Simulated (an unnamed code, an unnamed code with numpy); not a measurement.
# MoS2: deformation potentials from strained cells, part 2 of 2

Wanted: volume and shear deformation potentials of MoS2, with elastic constants from the same runs. The cell was relaxed beforehand at this level; its volume lies 0.3 % over that of the starting entry.

unnamed code; DFT PBEsol, scalar-relativistic, plane waves, PAW; PAW set soft_1.

So far. Step 5 (Strained cell: uniform, -0.5 %): The pressure is 1.00 GPa.

The database entry behind the starting cell differs from later determinations by our own check (about 0.3 % long), so it need not match the best structure at ambient conditions.

## (9) Strained cell: along z, -0.5 %

The same strain reversed: the difference of the two runs gives the linear term.

The cell differs from the one that the last finished run ended in (c 12.644 → 12.518 Å).

The input, input.yaml:

```yaml
crystal:
  lattice:
    - [3.1415003403, 0.0, 0.0]
    - [-1.5707501701, 2.7206191007, 0.0]
    - [0.0, 0.0, 12.5184983952]
  atoms:
    - { symbol: Mo, position: [0.3333333333, 0.6666666667, 0.25] }
    - { symbol: Mo, position: [0.6666666667, 0.3333333333, 0.75] }
    - { symbol: S, position: [0.3333333333, 0.6666666667, 0.6260787885] }
    - { symbol: S, position: [0.6666666667, 0.3333333333, 0.1260787885] }
    - { symbol: S, position: [0.3333333333, 0.6666666667, 0.8739212115] }
    - { symbol: S, position: [0.6666666667, 0.3333333333, 0.3739212115] }
kpoints:
  mp_grid: { grid: [6, 6, 2] }
hamiltonian:
  xc: pbesol
  pseudopotentials: { kind: paw, paw: { folder: soft_1 }, xc_functional: pbe }
scf:
  occupations: { method: gaussian, width: 0.01 }
  n_extra_bands: 9
output:
  forces: true
  stress: true
  eigenvalues: true
  eigenstates:
    kpoints:
      - [-0.354845207, 0.177422603, 0.0]
      - [-0.177422603, -0.177422603, 0.0]
      - [-0.177422603, 0.354845207, 0.0]
      - [0.333333333, 0.333333333, 0.0]
      - [0.0, 0.0, 0.0]
  write_potential: true
  volumetric_format: npy
relax:
  adjacent_minimum: "off"
  f_tol: 0.002
  max_steps: 30
```

Launch:

```console
$ dft run input.yaml --threads 4 --pin off --max-ram 16384MiB --backend cpu --events-out ev --progress --plain --runs-dir out
```

Numbers of over 12 decimals in the logs are rounded to 6 here.

Log:

```text
[...]
Crystal: 6 atoms, lattice volume = 106.993 Å³
Basis set: ecut = 420 eV, 2057 PW (Γ), exchange–correlation on 48×48×180 points (8 copies of the dense FFT grid, shifted against one another)
Bands: 35, of which v1, the nominal top of the filled ones, is band 26 counted from 1 (25 counted from 0)
Symmetry: 24 space group operations
[...]
F+E_penalty+E_count = -13340.40403277 eV   max|allowed force component| = 6.631e-5 eV/Å
  atoms:
    - { symbol: Mo, position: [0.333333, 0.666667, 0.25] }
    - { symbol: Mo, position: [0.666667, 0.333333, 0.750000] }
    - { symbol: S, position: [0.333333, 0.666667, 0.625457] }
    - { symbol: S, position: [0.666667, 0.333333, 0.125457] }
    - { symbol: S, position: [0.333333, 0.666667, 0.874543] }
    - { symbol: S, position: [0.666667, 0.333333, 0.374543] }
[key lines of the parts left out:]
SCF converged after 4 iterations
Free energy (F): -13340.404033 eV
Fermi energy:    11.221599 eV
P = ⅓ Tr σ = 0.0328 GPa (0.328 kbar)
```

Wall time 3.6 s (4 threads of Arm Neoverse V1, shared host); peak memory 0.42 GiB; 13 s of CPU time.

From the run's Fermi level; bands 1 to 26 are filled. Levels at the listed points:

```csv
k1,k2,k3,band 24 (eV),band 25 (eV),band 26 (eV),band 27 (eV),band 28 (eV),band 29 (eV)
-0.3548,0.1774,0,-2.075,-1.915,-1.913,0.4642,1.244,1.424
-0.1774,-0.1774,0,-2.075,-1.915,-1.913,0.4642,1.244,1.424
-0.1774,0.3548,0,-2.075,-1.915,-1.913,0.4642,1.244,1.424
0.3333,0.3333,0,-3.166,-1.176,-1.026,0.7093,0.7093,1.453
0,0,0,-1.768,-1.636,-0.4775,1.78,1.78,1.801
```

The relaxation ends 0.4 meV an atom lower, with a largest force component of 6.6e-5 eV/Å.

## (10) Deformation potentials

Levels of different cells share no zero. Differences between bands need none; single edges are taken against the potential at the nuclei and a deep semicore band.

This step: DFT PBEsol, scalar-relativistic, plane waves, PAW; PAW set soft_1 (unnamed code with numpy post-processing).

Numbers from this step:

```
modulus for uniform scaling (Voigt)     : 66.3 GPa
conduction volume potential             : 3.644 eV, from the deepest semicore band
valence volume potential                : 2.369 eV, from the deepest semicore band
longitudinal constants                  : 225.6, 225.6, 20.9 GPa, along x, y and z of the run's Cartesian frame, ions relaxed
effective acoustic potentials           : 3.5, 4.86 eV, electrons and holes, as the scattering model takes them: the volume part, with a shear part where a uniaxial potential or b and d were obtained; below cubic symmetry the r.m.s. over the strain directions that were run, each counted once
bulk modulus                            : 19.1 GPa
volume deformation potential of the gap : 1.274 eV, dE_gap/dlnV
pressure coefficient of the gap         : -257.6 meV/GPa
```

Central differences at +-0.005; hydro per unit volume strain; mean over a degenerate set; potential at the nuclei: smooth potential under a Gaussian of 0.2 Å, mean over atoms; neither reference gives absolute potentials. Deformation, by row:

```csv
strain,band,point,kx (Å⁻¹),ky (Å⁻¹),kz (Å⁻¹),"dE/d(strain), from the electrostatic potential at the nuclei (eV)",the same from the deepest semicore band (eV),lowest branch less the mean (eV),highest branch less the mean (eV)
hydro,conduction,Γ-K 0.53,-0.71,0,0,2.962,3.644,-,-
hydro,conduction,K,-1.333,0,0,-4.058,-3.376,0,0
hydro,valence,Γ,0,0,0,1.688,2.369,-,-
xx,conduction,Γ-K 0.53,-0.71,0,0,4.164,5.106,-,-
xx,conduction,Γ-K 0.53,-0.355,-0.615,0,3.513,4.454,-,-
xx,conduction,K,-1.333,0,0,-6.106,-5.164,-0.036,0.036
xx,valence,Γ,0,0,0,4.635,5.577,-,-
zz,conduction,Γ-K 0.53,-0.71,0,0,1.47,1.615,-,-
zz,conduction,K,-1.333,0,0,0.032,0.176,0,0
zz,valence,Γ,0,0,0,-4.166,-4.021,-,-
```

One per cent more volume, by uniform scaling, moves the gap of 0.97 eV by +13 meV.

## (11) Results

| Quantity | Value |
| --- | --- |
| modulus for uniform scaling (Voigt) | 66.3 GPa |
| conduction volume potential | 3.644 eV, from the deepest semicore band |
| valence volume potential | 2.369 eV, from the deepest semicore band |
| longitudinal constants | 225.6, 225.6, 20.9 GPa, along x, y and z of the run's Cartesian frame, ions relaxed |
| effective acoustic potentials | 3.5, 4.86 eV, electrons and holes, as the scattering model takes them: the volume part, with a shear part where a uniaxial potential or b and d were obtained; below cubic symmetry the r.m.s. over the strain directions that were run, each counted once |
| bulk modulus | 19.1 GPa |
| volume deformation potential of the gap | 1.274 eV, dE_gap/dlnV |
| pressure coefficient of the gap | -257.6 meV/GPa |

**Reading.** The gap changes by 1.27 eV per unit of uniform volume strain, and by -258 meV per GPa of hydrostatic pressure. Uniform shrinking of the cell narrows the gap. Pressure strains the axes unevenly, the soft one most, so the pressure coefficient follows from the strain along each axis and is not the volume potential over the bulk modulus. Differences between bands need no reference. Shifts of a single edge depend on the reference, and neither one used here is absolute. The order of the valleys is fragile: by their volume potentials in PBEsol the K valley drops below the Γ–K at 0.53 valley at a volume change of about +3.4 %. Spin–orbit coupling is left out, which can shift and split bands of the heavier elements. The PAW files were made for PBE, whichever functional acts on the valence electrons. If the crystal is layered, the relaxed spacing and all that follows from it lack the dispersion forces that bind the layers. Below cubic symmetry pressure strains the axes unequally, so the pressure coefficient is built from the potentials along the axes and differs from −a/B.

[Launcher and loader lines and one remark on files are left out of these logs.]

[Logs are printed without paths, hosts, clocks, repeated set-up lines and the standing remarks that a program may print on its own settings, such as how far it seeks lower states.]

[Hosts, paths, dates, database ids (printed as entryN), source tags and the programs' standing remarks are cut or masked in the printed files.]
